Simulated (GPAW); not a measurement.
FeAs2 (Lollingite), treated twice.

Symmetry: Pnnm, No. 58, orthorhombic system. The conventional cell has a = 5.301 Å, b = 5.986 Å, c = 2.882 Å, α = 90.00°, β = 90.00°, γ = 90.00°. Fe has 6 As at 2.36 to 2.39 Å nearest. Nearest to As lie 3 Fe at 2.36 to 2.39 Å and 1 As at 2.49 Å. Farther neighbours are not listed.

```xyz
6
Lattice="5.3012 0.0000 0.0000 0.0000 5.9858 0.0000 0.0000 0.0000 2.8822" Properties=species:S:1:pos:R:3 pbc="T T T"
Fe    0.0000    0.0000    0.0000
Fe    2.6506    2.9929    1.4411
As    0.9346    2.1693    0.0000
As    4.3666    3.8165    0.0000
As    3.5852    0.8236    1.4411
As    1.7160    5.1622    1.4411
```

The cell and positions come from the Crystallography Open Database and are kept as given unless a step says otherwise.

The first (GPAW, G0W0 on LDA, PAW, 4×4×6 mesh, 143 bands, screening to 78 eV, Godby-Needs plasmon pole) moved the gap on the mesh from 0.25 eV to 0.56 eV.

What gap does the second give (GPAW, one-shot PBE0 on LDA, PAW, 4×4×6 mesh, static)?

1.99 eV, that is +1.43 eV from the first. A hybrid holds a fixed share of exchange, and no screening is computed.

The 4×4×6 mesh is coarse for this cell, which bears on the long-range parts of exchange and screening.

Measured cost of this study's runs, whether or not they are used above (GPAW, FeAs2, 6 atoms, cutoff 600 eV), all on 4 MPI ranks of Arm Neoverse V2, shared host:

| run | level | k-mesh | bands | screening cutoff | frequencies | wall time |
| --- | --- | --- | --- | --- | --- | --- |
| SCF | LDA | 4×4×8 | – | – | – | 31 s |
| states at fixed density | LDA | 4×4×6 | 317 | – | – | 4.7 min |
| G0W0 | LDA | 4×4×6 | 143 | 78 eV | plasmon pole | 8.7 min |
| hybrid levels | PBE0 on LDA | 4×4×6 | – | – | – | 8.8 s |

Each time is that of one step. Some steps read the files of earlier runs, which need not all be listed here.

[Paths, hosts, dates, memory and timing lines, banners, echoed tables and standing remarks are left out of the program output.]

[Logs are printed without paths, hosts, clocks, repeated set-up lines and the standing remarks that a program may print on its own settings, such as how far it seeks lower states.]

[Runs of the session that timed out or met a known fault of the program may be left out.]

[Hosts, paths, dates, database ids (printed as entryN), source tags and the programs' standing remarks are cut or masked in the printed files.]
